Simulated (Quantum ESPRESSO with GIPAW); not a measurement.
# 67Zn shielding of ZnF2 under strain

GIPAW runs (PBEsol, plane-wave PAW from pslibrary 1.0.0 recipes, cutoffs 55 and 330 Ry, one 5×5×7 mesh for all shielding runs; Quantum ESPRESSO with GIPAW, a patched development version; no spin-orbit coupling, no macroscopic shape term) on ZnF2, space group P4_2/mnm before straining. The cell below is strained equally along all axes, and the atoms are relaxed in pw.x at each strain, zero included.

```xyz
6
Lattice="4.7048 0.0000 0.0000 0.0000 4.7048 0.0000 0.0000 0.0000 3.1338" Properties=species:S:1:pos:R:3 pbc="T T T"
Zn    2.3524    2.3524    1.5669
Zn    0.0000    0.0000    0.0000
F     3.7812    0.9236    1.5669
F     3.2760    3.2760    0.0000
F     0.9236    3.7812    1.5669
F     1.4288    1.4288    0.0000
```

The cell is an entry of the Crystallography Open Database.

The bonds are those of Zn (atom 1; ZnF6). One row is withheld.

```
strain (%)  mean bond (Å)  σ_iso Zn (ppm)  σ_iso F (ppm)  span Zn (ppm)
        -2         1.9938         1745.72         339.91           89.0
      -1.5         2.0038               ?              ?              ?
        -1         2.0137         1774.24         339.30           89.4
         0         2.0335         1801.44         338.44           90.2
      +0.5         2.0436         1814.89         337.91           89.3
        +1         2.0532         1827.25         337.34           91.7
        +2         2.0727         1851.61         335.98           94.0
```

**Task.** Fit σ_iso of Zn against strain, judge whether a straight line is enough, and predict the withheld row at -1.5 %.

1. With n = 6: Σx = 0.500, Σy = 10815.15, Σx² = 10.2500, Σxy = 1172.235.

2. Slope b = (nΣxy − ΣxΣy)/(nΣx² − (Σx)²) = 26.54 ppm per %, intercept a = (Σy − bΣx)/n = 1800.31 ppm.

3. Residuals (run less line), in the order of the table: -1.50, +0.47, +1.13, +1.30, +0.39, -1.79 ppm. They bend in one sense; the largest is 1.7 % of the range of σ, so a line serves for most purposes and a parabola takes up the rest: σ = 1801.56 + 26.492 x − 0.727 x², with residuals of 0.27 ppm or less.

4. At -1.5 % (inside the fitted range) the line gives 1760.50 ppm and the parabola 1760.19 ppm.

5. The run gives:

```
strain (%)  mean bond (Å)  σ_iso Zn (ppm)  σ_iso F (ppm)  span Zn (ppm)
      -1.5         2.0038         1760.15         339.63           89.1
```

Prediction less run: the line misses by +0.35 ppm, the parabola by +0.04 ppm. By the parabola, a strain of +1 % changes σ of Zn by +25.77 ppm and one of −1 % by -27.22 ppm; the mean slope is +26.54 ppm per %, or 13 ppm for 0.01 Å of mean bond length. The shift moves the opposite way, scaled by the slope of a reference line. Over the table σ of F goes from 339.91 to 335.98 ppm. Zero strain is the database's lattice with relaxed atoms, not this functional's rest cell, and neither cutoff nor mesh was tested for the slopes. The omitted shape term, common to all sites, changes with strain too. This build of gipaw.x prints that it is not audited and that its numbers are no references by themselves. The relaxations ran on cheaper settings and stop at small residual forces, which adds noise that small residuals can't be told from. 67Zn is quadrupolar, so a real line also moves with the field gradient, which is not computed here.

Measured cost of this study's runs, whether or not they are used above (PBEsol, ZnF2, 6 atoms, k-mesh 5×5×7, cutoff 55 Ry), all on 4 MPI ranks of Arm Neoverse V1, shared host:

| program | run | runs | wall time |
| --- | --- | --- | --- |
| Quantum ESPRESSO's pw.x | SCF | 7 | 21 to 26 s each |
| Quantum ESPRESSO's gipaw.x | NMR shieldings | 7 | 4.4 to 4.6 min each |

Each time is that of one step. Some steps read the files of earlier runs, which need not all be listed here.

[Banner, clock, file and message-heading lines were taken out of the pw.x and gipaw.x logs.]

[Logs are printed without paths, hosts, clocks, repeated set-up lines and the standing remarks that a program may print on its own settings, such as how far it seeks lower states.]

[Hosts, paths, dates, database ids (printed as entryN), source tags and the programs' standing remarks are cut or masked in the printed files.]

[This study's Quantum ESPRESSO runs used a patched development version (8.0dev).]
